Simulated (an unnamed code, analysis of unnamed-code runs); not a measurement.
# A hop of H in LiTaF6 (R-3), charge +1, part 3 of 5

How high is the barrier when H changes place in LiTaF6 (R-3)? The case: H turning about F, charge +1, in a cell of 64 host atoms with 1 H put in.

unnamed code; plane-wave PAW DFT, PBEsol; nudged elastic band between two relaxed defect structures at fixed charge in a uniform background.

So far. Step 2 (Relaxation of the start point, charge +1): Among the atoms that came to bonding distance: F29–H65 1.18 Å (from 3.00). Step 3 (Relaxation of the end point, charge +1): Among the atoms that came to bonding distance: F44–H65 1.15 Å (from 2.98).

## 4. Nudged elastic band, charge +1

5 movable images are laid between the ends on a pair-potential path, which keeps atoms from colliding in the first guess. Each image feels the true force across the path and a spring force along it. The highest image is set to climb to the top of the path.

This step: plane-wave PAW DFT, PBEsol; nudged elastic band between two relaxed defect structures at fixed charge in a uniform background.

The input, qp1.neb/input.yaml:

```yaml
crystal:
  lattice:
    - [5.56337654, 3.21201698, 9.09339948]
    - [-5.56337654, 3.21201698, 9.09339948]
    - [0.0, -6.42403385, 9.09339952]
  atoms:
    - { symbol: Li, position: [0.247849, 0.24702462, 0.24789144] }
    - { symbol: Ta, position: [-0.00496414, 0.00289375, 0.00482257] }
    - { symbol: F, position: [0.38154684, 0.10752976, 0.37935894] }
    - { symbol: F, position: [0.12626256, 0.3756504, 0.37706101] }
    - { symbol: F, position: [0.37832132, 0.37546247, 0.1205345] }
    - { symbol: F, position: [0.11838146, 0.37344768, 0.1232637] }
    - { symbol: F, position: [0.37754616, 0.11986446, 0.11702973] }
    - { symbol: F, position: [0.11997403, 0.11736286, 0.38353751] }
    - { symbol: Li, position: [0.23775444, 0.24875926, 0.76245995] }
    - { symbol: Ta, position: [0.00062126, -0.00523325, 0.5054126] }
    - { symbol: F, position: [0.37840253, 0.12125267, 0.87218952] }
    - { symbol: F, position: [0.12584544, 0.38730512, 0.87107572] }
    - { symbol: F, position: [0.38376157, 0.39444069, 0.62089355] }
    - { symbol: F, position: [0.1339773, 0.37169724, 0.61636008] }
    - { symbol: F, position: [0.36567974, 0.08145792, 0.63815485] }
    - { symbol: F, position: [0.0978666, 0.13975776, 0.89949466] }
    - { symbol: Li, position: [0.24791054, 0.75333931, 0.24711945] }
    - { symbol: Ta, position: [-0.00616624, 0.49218172, 0.0063787] }
    - { symbol: F, position: [0.38170555, 0.62884361, 0.37953196] }
    - { symbol: F, position: [0.12130888, 0.87807281, 0.38012253] }
    - { symbol: F, position: [0.38103578, 0.87799928, 0.11579802] }
    - { symbol: F, position: [0.12151133, 0.87918919, 0.11977397] }
    - { symbol: F, position: [0.37955525, 0.61561197, 0.1259165] }
    - { symbol: F, position: [0.12526271, 0.61827974, 0.38017979] }
    - { symbol: Li, position: [0.20641891, 0.75397738, 0.79162854] }
    - { symbol: Ta, position: [0.00660067, 0.49469619, 0.50018286] }
    - { symbol: F, position: [0.36310181, 0.62615153, 0.88674067] }
    - { symbol: F, position: [0.12897906, 0.90632027, 0.86109069] }
    - { symbol: F, position: [0.41418279, 0.84018702, 0.59281439] }
    - { symbol: F, position: [0.12585875, 0.87168248, 0.62469113] }
    - { symbol: F, position: [0.39809046, 0.63498045, 0.61270203] }
    - { symbol: F, position: [0.10089636, 0.62737152, 0.89386008] }
    - { symbol: Li, position: [0.75724923, 0.24350473, 0.2430648] }
    - { symbol: Ta, position: [0.50043478, 0.00093089, -0.00623442] }
    - { symbol: F, position: [0.87324886, 0.11685781, 0.39039029] }
    - { symbol: F, position: [0.62978851, 0.38765873, 0.36025055] }
    - { symbol: F, position: [0.88781724, 0.35754184, 0.1177325] }
    - { symbol: F, position: [0.62333344, 0.37609682, 0.11286421] }
    - { symbol: F, position: [0.86132457, 0.09826816, 0.14816209] }
    - { symbol: F, position: [0.6030245, 0.13863671, 0.39159388] }
    - { symbol: Li, position: [0.75268587, 0.24832621, 0.75230387] }
    - { symbol: Ta, position: [0.51048393, -0.00197862, 0.48987475] }
    - { symbol: F, position: [0.86710836, 0.12597173, 0.89139377] }
    - { symbol: F, position: [0.61116848, 0.38842656, 0.86952709] }
    - { symbol: F, position: [0.88747182, 0.37150684, 0.62267764] }
    - { symbol: F, position: [0.63425028, 0.38347362, 0.60536347] }
    - { symbol: F, position: [0.88229995, 0.11237925, 0.62979974] }
    - { symbol: F, position: [0.61728584, 0.12628867, 0.8721464] }
    - { symbol: Li, position: [0.76175819, 0.74964182, 0.23865093] }
    - { symbol: Ta, position: [0.49496984, 0.50072607, -0.00101829] }
    - { symbol: F, position: [0.88299022, 0.61709032, 0.38147831] }
    - { symbol: F, position: [0.64181261, 0.89229878, 0.35573062] }
    - { symbol: F, position: [0.89848372, 0.86104531, 0.10399341] }
    - { symbol: F, position: [0.6248092, 0.88104282, 0.11165472] }
    - { symbol: F, position: [0.86578789, 0.60210353, 0.13775324] }
    - { symbol: F, position: [0.61989499, 0.63423585, 0.37705944] }
    - { symbol: Li, position: [0.75243056, 0.74258233, 0.75255767] }
    - { symbol: Ta, position: [0.51559012, 0.49933207, 0.48420659] }
    - { symbol: F, position: [0.86853384, 0.61218967, 0.89024419] }
    - { symbol: F, position: [0.62097088, 0.8812322, 0.87128008] }
    - { symbol: F, position: [0.88385891, 0.86961776, 0.62662145] }
    - { symbol: F, position: [0.62964802, 0.87171002, 0.61081208] }
    - { symbol: F, position: [0.88620703, 0.61120453, 0.62582238] }
    - { symbol: F, position: [0.61222403, 0.62538964, 0.87522033] }
    - { symbol: H, position: [0.41944378, 0.73340651, 0.58992717] }
total_charge: 1
basis:
  ecutwfc: 420
  xc_grid: 2
hamiltonian:
  xc: pbesol
kpoints:
  mp_grid: { grid: [1, 1, 1], shift: [0.25, 0.25, 0.25] }
scf:
  occupations: { method: fixed }
  max_iter: 120
output:
  forces: true
neb:
  images: 5
  f_tol: 0.04
  climbing: true
  initial_path: idpp
  max_iterations: 45
  order_check: false
  final_atoms:
    - { symbol: Li, position: [0.24538111, 0.24448637, 0.25381163] }
    - { symbol: Ta, position: [-0.00671376, 0.00207018, 0.00107175] }
[... 10 atom lines left out ...]
    - { symbol: F, position: [0.39828708, 0.35763522, 0.62494571] }
[... 5 atom lines left out ...]
    - { symbol: F, position: [0.35873474, 0.63025524, 0.43830343] }
[... 5 atom lines left out ...]
    - { symbol: Li, position: [0.22942201, 0.766846, 0.75793853] }
[... 1 atom line left out ...]
    - { symbol: F, position: [0.34028078, 0.65293858, 0.90802696] }
[... 1 atom line left out ...]
    - { symbol: F, position: [0.38458308, 0.8685603, 0.61872941] }
[... 1 atom line left out ...]
    - { symbol: F, position: [0.4351259, 0.55216684, 0.67275809] }
[... 4 atom lines left out ...]
    - { symbol: F, position: [0.60681086, 0.39790862, 0.34957308] }
[... 7 atom lines left out ...]
    - { symbol: F, position: [0.55974049, 0.43414477, 0.8369288] }
[... 1 atom line left out ...]
    - { symbol: F, position: [0.66004881, 0.34070641, 0.59521007] }
[... 9 atom lines left out ...]
    - { symbol: F, position: [0.62431723, 0.61030601, 0.39209525] }
[... 1 atom line left out ...]
    - { symbol: Ta, position: [0.51803292, 0.47785669, 0.49849578] }
[... 6 atom lines left out ...]
    - { symbol: H, position: [0.49742563, 0.4933704, 0.75442384] }
```

The run is started by

```bash
$ dft run input.yaml --threads 4 --pin off --max-ram 7536MiB --backend cpu --events-out ev --progress --plain --runs-dir out
```

Numbers of over 12 decimals in the logs are rounded to 6 here.

What it wrote:

```text
[...]
Warning: neb: disabling space-group detection — the band's intermediate images generally break the endpoint symmetry, so the full k-mesh is solved, and no spatial operation symmetrises the density, except that a semilocal band can use its path's symmetry [...]
[...]
parallel-image band execution: 3 concurrent image workers
NEB image 0
Crystal: 65 atoms, lattice volume = 974.976 Å³
Basis set: ecut = 420 eV, 19063 PW (Γ), exchange–correlation on 150×150×150 points (8 copies of the dense FFT grid, shifted against one another)
Bands: 297, of which v1, the nominal top of the filled ones, is band 232 counted from 1 (231 counted from 0)
Symmetry: 1 space group operations
k-points: 1
[...]
SCF iter   1: F=—  HF=-118589.376042 eV  |F-HF|=—  |Δ(HF+E_count)|=         —  Δρ=7.77e-3  dr2=5.78e-1  ethr=1.77e-3  ⟨swp⟩=5.0  Hψ=869  notcnv=0  defer=63
[...]
SCF iter   9: F=-118589.249827 eV  HF=-118589.249827 eV  |F-HF|=4.94e-8  |Δ(HF+E_count)|=   3.30e-7  Δρ=2.58e-6  dr2=5.81e-8  ethr=2.16e-11  ⟨swp⟩=4.0  Hψ=1124  notcnv=0
SCF 1 converged in 9 iterations: F = -118589.249827 eV  dr2 = 5.81e-8
[...]
NSCF: frozen V_eff on 1 k-points
NEB image 6
SCF iter   1: F=—  HF=-118589.476586 eV  |F-HF|=—  |Δ(HF+E_count)|=         —  Δρ=7.80e-3  dr2=5.85e-1  ethr=1.77e-3  ⟨swp⟩=5.0  Hψ=873  notcnv=0  defer=59
[...]
SCF iter   9: F=-118589.348183 eV  HF=-118589.348183 eV  |F-HF|=5.92e-8  |Δ(HF+E_count)|=   2.34e-7  Δρ=3.08e-6  dr2=7.40e-8  ethr=2.16e-11  ⟨swp⟩=3.0  Hψ=1139  notcnv=0
SCF 2 converged in 9 iterations: F = -118589.348183 eV  dr2 = 7.40e-8
[...]
NEB end point (image 0): max|allowed force component| = 1.845e-2 eV/Å (the criterion of neb.relax_end_points is 1.000e-2)
NEB end point (image 6): max|allowed force component| = 1.031e-2 eV/Å (the criterion of neb.relax_end_points is 1.000e-2)
NEB image 1
SCF iter   1: F=—  HF=-118588.905724 eV  |F-HF|=—  |Δ(HF+E_count)|=         —  Δρ=7.80e-3  dr2=5.91e-1  ethr=1.77e-3  ⟨swp⟩=5.0  Hψ=868  notcnv=0  defer=63
[...]
SCF iter   9: F=-118588.776836 eV  HF=-118588.776836 eV  |F-HF|=8.25e-8  |Δ(HF+E_count)|=   4.59e-7  Δρ=2.82e-6  dr2=6.59e-8  ethr=2.16e-11  ⟨swp⟩=4.0  Hψ=1155  notcnv=0
SCF 3 converged in 9 iterations: F = -118588.776836 eV  dr2 = 6.59e-8
NEB image 2
SCF iter   1: F=—  HF=-118588.407563 eV  |F-HF|=—  |Δ(HF+E_count)|=         —  Δρ=7.82e-3  dr2=6.09e-1  ethr=1.77e-3  ⟨swp⟩=5.0  Hψ=872  notcnv=0  defer=59
[...]
SCF iter   9: F=-118588.270955 eV  HF=-118588.270955 eV  |F-HF|=1.15e-7  |Δ(HF+E_count)|=   1.84e-7  Δρ=3.25e-6  dr2=8.52e-8  ethr=2.16e-11  ⟨swp⟩=4.0  Hψ=1152  notcnv=0
SCF 4 converged in 9 iterations: F = -118588.270955 eV  dr2 = 8.52e-8
NEB image 3
SCF iter   1: F=—  HF=-118588.208602 eV  |F-HF|=—  |Δ(HF+E_count)|=         —  Δρ=7.82e-3  dr2=6.20e-1  ethr=1.77e-3  ⟨swp⟩=5.0  Hψ=872  notcnv=0  defer=60
[...]
SCF iter   9: F=-118588.066003 eV  HF=-118588.066003 eV  |F-HF|=1.40e-7  |Δ(HF+E_count)|=   6.29e-8  Δρ=3.31e-6  dr2=9.19e-8  ethr=2.16e-11  ⟨swp⟩=3.0  Hψ=1140  notcnv=0
SCF 5 converged in 9 iterations: F = -118588.066003 eV  dr2 = 9.19e-8
NEB image 4
SCF iter   1: F=—  HF=-118588.367457 eV  |F-HF|=—  |Δ(HF+E_count)|=         —  Δρ=7.83e-3  dr2=6.11e-1  ethr=1.77e-3  ⟨swp⟩=5.0  Hψ=872  notcnv=0  defer=59
[...]
SCF iter   9: F=-118588.229439 eV  HF=-118588.229439 eV  |F-HF|=1.19e-7  |Δ(HF+E_count)|=   1.43e-7  Δρ=3.34e-6  dr2=9.04e-8  ethr=2.16e-11  ⟨swp⟩=3.0  Hψ=1141  notcnv=0
SCF 6 converged in 9 iterations: F = -118588.229439 eV  dr2 = 9.04e-8
NEB image 5
SCF iter   1: F=—  HF=-118588.903173 eV  |F-HF|=—  |Δ(HF+E_count)|=         —  Δρ=7.81e-3  dr2=5.88e-1  ethr=1.77e-3  ⟨swp⟩=5.0  Hψ=869  notcnv=0  defer=63
[...]
SCF iter   9: F=-118588.773898 eV  HF=-118588.773898 eV  |F-HF|=8.20e-8  |Δ(HF+E_count)|=   3.50e-7  Δρ=3.05e-6  dr2=7.23e-8  ethr=2.16e-11  ⟨swp⟩=4.0  Hψ=1063  notcnv=0
SCF 7 converged in 9 iterations: F = -118588.773898 eV  dr2 = 7.23e-8
NEB iter   1: max|band force component| = 4.431e0 eV/Å  barrier→ = 1.1838 eV  barrier← = 1.2822 eV  Δτ_max = 0.2000 Å  (63 SCF iters)
NEB image 1
[...]
iter 1 solved again at ethr=1.73e-5 eV; its pass at ethr=3.10e-3 eV (dr2=8.02e-2 eV) is discarded
[...]
SCF iter   9: F=-118589.100548 eV  HF=-118589.100548 eV  |F-HF|=1.33e-8  |Δ(HF+E_count)|=   4.80e-8  Δρ=1.37e-6  dr2=2.34e-8  ethr=2.16e-11  ⟨swp⟩=4.0  Hψ=862  notcnv=0
SCF 8 converged in 9 iterations: F = -118589.100548 eV  dr2 = 2.34e-8
NEB image 2
[...]
SCF iter   9: F=-118588.860726 eV  HF=-118588.860726 eV  |F-HF|=4.05e-8  |Δ(HF+E_count)|=   2.29e-7  Δρ=2.28e-6  dr2=6.82e-8  ethr=2.16e-11  ⟨swp⟩=4.0  Hψ=1107  notcnv=0
SCF 9 converged in 9 iterations: F = -118588.860726 eV  dr2 = 6.82e-8
NEB image 3
[...]
SCF iter   9: F=-118588.649498 eV  HF=-118588.649498 eV  |F-HF|=4.17e-8  |Δ(HF+E_count)|=   1.19e-7  Δρ=2.74e-6  dr2=6.65e-8  ethr=2.16e-11  ⟨swp⟩=4.0  Hψ=1029  notcnv=0
SCF 10 converged in 9 iterations: F = -118588.649498 eV  dr2 = 6.65e-8
NEB image 4
[...]
SCF iter   9: F=-118588.793231 eV  HF=-118588.793231 eV  |F-HF|=5.35e-8  |Δ(HF+E_count)|=   2.81e-8  Δρ=2.20e-6  dr2=6.21e-8  ethr=2.16e-11  ⟨swp⟩=3.0  Hψ=1086  notcnv=0
SCF 11 converged in 9 iterations: F = -118588.793231 eV  dr2 = 6.21e-8
NEB image 5
[...]
SCF iter   9: F=-118589.153895 eV  HF=-118589.153895 eV  |F-HF|=1.34e-8  |Δ(HF+E_count)|=   5.05e-8  Δρ=1.72e-6  dr2=3.21e-8  ethr=2.16e-11  ⟨swp⟩=3.0  Hψ=991  notcnv=0
SCF 12 converged in 9 iterations: F = -118589.153895 eV  dr2 = 3.21e-8
NEB iter   2: max|band force component| = 2.309e0 eV/Å  barrier→ = 0.6003 eV  barrier← = 0.6987 eV  Δτ_max = 0.2000 Å  (45 SCF iters)
NEB image 1
[...]
SCF iter   9: F=-118589.141539 eV  HF=-118589.141539 eV  |F-HF|=2.96e-8  |Δ(HF+E_count)|=   1.63e-7  Δρ=1.94e-6  dr2=4.26e-8  ethr=2.16e-11  ⟨swp⟩=4.0  Hψ=1206  notcnv=0
SCF 13 converged in 9 iterations: F = -118589.141539 eV  dr2 = 4.26e-8
NEB image 2
[...]
SCF iter   9: F=-118589.004252 eV  HF=-118589.004252 eV  |F-HF|=4.01e-8  |Δ(HF+E_count)|=   2.48e-8  Δρ=2.23e-6  dr2=6.14e-8  ethr=2.16e-11  ⟨swp⟩=4.0  Hψ=1235  notcnv=0
SCF 14 converged in 9 iterations: F = -118589.004252 eV  dr2 = 6.14e-8
NEB image 3
[...]
SCF 109 converged in 4 iterations: F = -118589.090258 eV  dr2 = 5.24e-8
NEB image 3
[...]
SCF iter   4: F=-118588.874362 eV  HF=-118588.874362 eV  |F-HF|=1.08e-8  |Δ(HF+E_count)|=   6.20e-8  Δρ=1.82e-6  dr2=3.13e-8  ethr=2.16e-11  ⟨swp⟩=3.0  Hψ=1025  notcnv=0
SCF 110 converged in 4 iterations: F = -118588.874362 eV  dr2 = 3.13e-8
NEB image 4
[...]
SCF iter   7: F=-118589.245766 eV  HF=-118589.245766 eV  |F-HF|=9.75e-10  |Δ(HF+E_count)|=   5.27e-8  Δρ=9.12e-7  dr2=8.08e-9  ethr=2.16e-11  ⟨swp⟩=3.0  Hψ=1016  notcnv=0
SCF 111 converged in 7 iterations: F = -118589.245766 eV  dr2 = 8.08e-9
NEB image 5
[...]
SCF iter   6: F=-118589.047376 eV  HF=-118589.047376 eV  |F-HF|=7.89e-9  |Δ(HF+E_count)|=   6.71e-8  Δρ=2.61e-6  dr2=6.96e-8  ethr=2.16e-11  ⟨swp⟩=4.0  Hψ=1002  notcnv=0
SCF 112 converged in 6 iterations: F = -118589.047376 eV  dr2 = 6.96e-8
NEB image 1
[...]
NEB image 2
[...]
NEB image 4
[...]
NEB image 5
[...]
NEB image 3
[...]
the band table was solved once a step of the walk had ended and its energy, with any forces and stress, was formed, with the checks that follow a solve (1229 applications of the Hamiltonian). They found nothing against the state; [...]
NEB iter  22: max|band force component| = 2.159e-2 eV/Å  barrier→ = 0.3755 eV  barrier← = 0.4738 eV  CI = image 3  Δτ_max = 0.0000 Å  (25 SCF iters)
SCF converged after 4 iterations
Free energy (F): -118588.874362 eV
[...]
Internal energy: -118588.874362 eV  (E = F + TS)
E sigma→0 (E₀):  -118588.874362 eV
Fermi energy:    -0.771007 eV
[...]
--- Forces (eV/Å), atoms counted from 1 ---
  atom   1  Li     0.00002763     0.00001623     0.00007797
  atom   2  Ta    -0.00013000    -0.00020745    -0.00011711
  [... 10 atoms left out ...]
  atom  13  F     -0.00021398    -0.00009431     0.00030438
  [... 5 atoms left out ...]
  atom  19  F      0.00010316     0.00013469     0.00001959
  [... 5 atoms left out ...]
  atom  25  Li    -0.00017431    -0.00030113     0.00017595
  [... 1 atom left out ...]
  atom  27  F      0.00008503    -0.00033460     0.00016253
  [... 1 atom left out ...]
  atom  29  F      0.00010198     0.00021263     0.00006007
  [... 1 atom left out ...]
  atom  31  F     -0.00030930    -0.00051970    -0.00126040
  [... 14 atoms left out ...]
  atom  46  F      0.00007035    -0.00003877     0.00004305
  [... 9 atoms left out ...]
  atom  56  F     -0.00013990    -0.00028400     0.00012491
  [... 1 atom left out ...]
  atom  58  Ta     0.00047025     0.00065168    -0.00087590
  [... 6 atoms left out ...]
  atom  65  H      0.00055806     0.00067751     0.00180978
  max |Σ_I F_I| component: 8.74e-5 eV/Å
--- Band table (eV) ---
[...]
this run last wrote the band of iteration 22 to <dir>
--- NEB band (7 images, 22 band iterations, 818 SCF iterations) ---
  forward barrier  = 0.375465 eV
  backward barrier = 0.473821 eV
  climbing image's point = of an order that was not read
  energies are F+E_penalty+E_count in eV, relative to image 0
  image     s (Å)  Δ vs image 0  max|band force component| (eV/Å)
      0    0.0000      0.000000                                 —
      1    0.5742      0.012171                          8.129e-4
      2    1.1485      0.159569                          2.207e-3
  *   3    1.7227      0.375465                          1.825e-3
      4    2.9354      0.004061                          1.269e-2
      5    4.1477      0.202451                          2.159e-2
      6    5.3582     -0.098356                                 —
  climbing-image geometry (image 3):
  cell:  # Å, volume = 974.9757 Å³
    - [5.56337654, 3.21201698, 9.09339948]
    - [-5.56337654, 3.21201698, 9.09339948]
    - [0.0, -6.42403385, 9.09339952]
  atoms:
    - { symbol: Li, position: [0.249376, 0.244892, 0.250945] }
    - { symbol: Ta, position: [-0.004494, 0.002077, 0.004551] }
    - { symbol: F, position: [0.375009, 0.107020, 0.387222] }
    - { symbol: F, position: [0.128892, 0.376180, 0.376347] }
    - { symbol: F, position: [0.377265, 0.379994, 0.110523] }
    - { symbol: F, position: [0.117787, 0.374096, 0.124739] }
    - { symbol: F, position: [0.378185, 0.115520, 0.123474] }
    - { symbol: F, position: [0.115952, 0.120775, 0.381065] }
    - { symbol: Li, position: [0.243071, 0.242349, 0.760777] }
    - { symbol: Ta, position: [-0.004009, -0.000697, 0.499769] }
    - { symbol: F, position: [0.376531, 0.115462, 0.881909] }
    - { symbol: F, position: [0.131226, 0.389844, 0.869561] }
    - { symbol: F, position: [0.393771, 0.376605, 0.617872] }
    - { symbol: F, position: [0.131256, 0.374217, 0.618372] }
    - { symbol: F, position: [0.364252, 0.093363, 0.640422] }
    - { symbol: F, position: [0.097318, 0.139509, 0.900721] }
    - { symbol: Li, position: [0.243665, 0.755828, 0.245315] }
    - { symbol: Ta, position: [-0.004117, 0.494213, 0.005180] }
    - { symbol: F, position: [0.367348, 0.632824, 0.405520] }
    - { symbol: F, position: [0.107948, 0.891250, 0.366795] }
    - { symbol: F, position: [0.383206, 0.870573, 0.123781] }
    - { symbol: F, position: [0.131555, 0.871367, 0.108692] }
    - { symbol: F, position: [0.385166, 0.610486, 0.123006] }
    - { symbol: F, position: [0.126384, 0.618552, 0.379133] }
    - { symbol: Li, position: [0.197735, 0.773303, 0.771622] }
    - { symbol: Ta, position: [0.007000, 0.494983, 0.499664] }
    - { symbol: F, position: [0.382081, 0.629058, 0.868176] }
    - { symbol: F, position: [0.120639, 0.914179, 0.853366] }
    - { symbol: F, position: [0.404917, 0.843062, 0.609631] }
    - { symbol: F, position: [0.128038, 0.865892, 0.611316] }
    - { symbol: F, position: [0.398082, 0.594266, 0.653895] }
    - { symbol: F, position: [0.102193, 0.630841, 0.898386] }
    - { symbol: Li, position: [0.753801, 0.235272, 0.245994] }
    - { symbol: Ta, position: [0.500642, -0.003868, 0.000727] }
    - { symbol: F, position: [0.861480, 0.132025, 0.393264] }
    - { symbol: F, position: [0.623628, 0.400724, 0.341480] }
    - { symbol: F, position: [0.888630, 0.361014, 0.110567] }
    - { symbol: F, position: [0.628204, 0.362780, 0.109313] }
    - { symbol: F, position: [0.870701, 0.089038, 0.154738] }
    - { symbol: F, position: [0.601083, 0.129700, 0.396747] }
    - { symbol: Li, position: [0.756968, 0.241692, 0.753576] }
    - { symbol: Ta, position: [0.500201, -0.009419, 0.503413] }
    - { symbol: F, position: [0.861078, 0.130556, 0.898414] }
    - { symbol: F, position: [0.613733, 0.389377, 0.860931] }
    - { symbol: F, position: [0.888580, 0.370954, 0.620499] }
    - { symbol: F, position: [0.643815, 0.367584, 0.597917] }
    - { symbol: F, position: [0.887737, 0.105145, 0.634837] }
    - { symbol: F, position: [0.617783, 0.121343, 0.877950] }
    - { symbol: Li, position: [0.758803, 0.751521, 0.244763] }
    - { symbol: Ta, position: [0.501728, 0.496672, -0.004639] }
    - { symbol: F, position: [0.884151, 0.616226, 0.379898] }
    - { symbol: F, position: [0.636749, 0.888117, 0.365790] }
    - { symbol: F, position: [0.897629, 0.861372, 0.104663] }
    - { symbol: F, position: [0.624391, 0.876498, 0.119492] }
    - { symbol: F, position: [0.862291, 0.600353, 0.140225] }
    - { symbol: F, position: [0.609815, 0.630660, 0.396853] }
    - { symbol: Li, position: [0.752163, 0.745569, 0.750696] }
    - { symbol: Ta, position: [0.518783, 0.488872, 0.483505] }
    - { symbol: F, position: [0.876304, 0.617707, 0.883176] }
    - { symbol: F, position: [0.621779, 0.876693, 0.878272] }
    - { symbol: F, position: [0.878104, 0.875625, 0.619919] }
    - { symbol: F, position: [0.623422, 0.871452, 0.621804] }
    - { symbol: F, position: [0.884728, 0.613430, 0.623132] }
    - { symbol: F, position: [0.623812, 0.615980, 0.879888] }
    - { symbol: H, position: [0.436297, 0.638475, 0.678088] }
```

Wall time 33 min (4 threads of Arm Neoverse V1, shared host); peak memory 4.6 GiB; 87 min of CPU time.

In the SCF lines HF is the Harris–Foulkes energy and dr2 the Hartree energy of the density residual, in eV; the loop may stop once dr2 is under the threshold and the program's other checks hold. Hψ counts applications of the Hamiltonian.

Images along the path:

```tsv
image	path (Å)	energy (eV)	H65: x, y, z (Å)
0	0.000	0.0000	-1.747, -0.087, 15.848
1	0.574	0.0122	-1.623, -0.191, 15.885
2	1.148	0.1596	-1.398, -0.486, 15.905
3	1.723	0.3755	-1.125, -0.904, 15.939
4	2.935	0.0041	-0.940, -1.669, 15.944
5	4.148	0.2025	-0.235, -1.621, 15.777
6	5.358	-0.0984	0.023, -1.664, 15.870
```

This step gave:

| Item | Value |
| --- | --- |
| free energy | -118588.8744 eV |
| barrier forward | 0.3755 eV |
| barrier backward | 0.4738 eV |
| end less start | -0.09836 eV |
| hop length | 2.370 Å |

Track of the atom that was set to move:

```tsv
image	x (Å)	y (Å)	z (Å)	nearest neighbour	distance (Å)
0	-1.747	-0.087	15.85	F	1.115
1	-1.623	-0.191	15.88	F	1.102
2	-1.398	-0.486	15.9	F	1.02
3	-1.125	-0.904	15.94	F	0.976
4	-0.94	-1.669	15.94	F	1.136
5	-0.235	-1.621	15.78	F	0.999
6	0.023	-1.664	15.87	F	1.148
```

The band met its tolerance of 0.04 eV/Å after 22 iterations, with image 3 on top (the start counts as 0). H65, which moves farthest between the ends, has 2 F at 1.12 to 1.18 Å nearest at the start and 1 F at 0.98 Å at the top. The path has 2 maxima, and only the highest was climbed.

(Continued in part 4 of 5.)

[Logs are printed without paths, hosts, clocks, repeated set-up lines and the standing remarks that a program may print on its own settings, such as how far it seeks lower states.]

[Hosts, paths, dates, database ids (printed as entryN), source tags and the programs' standing remarks are cut or masked in the printed files.]
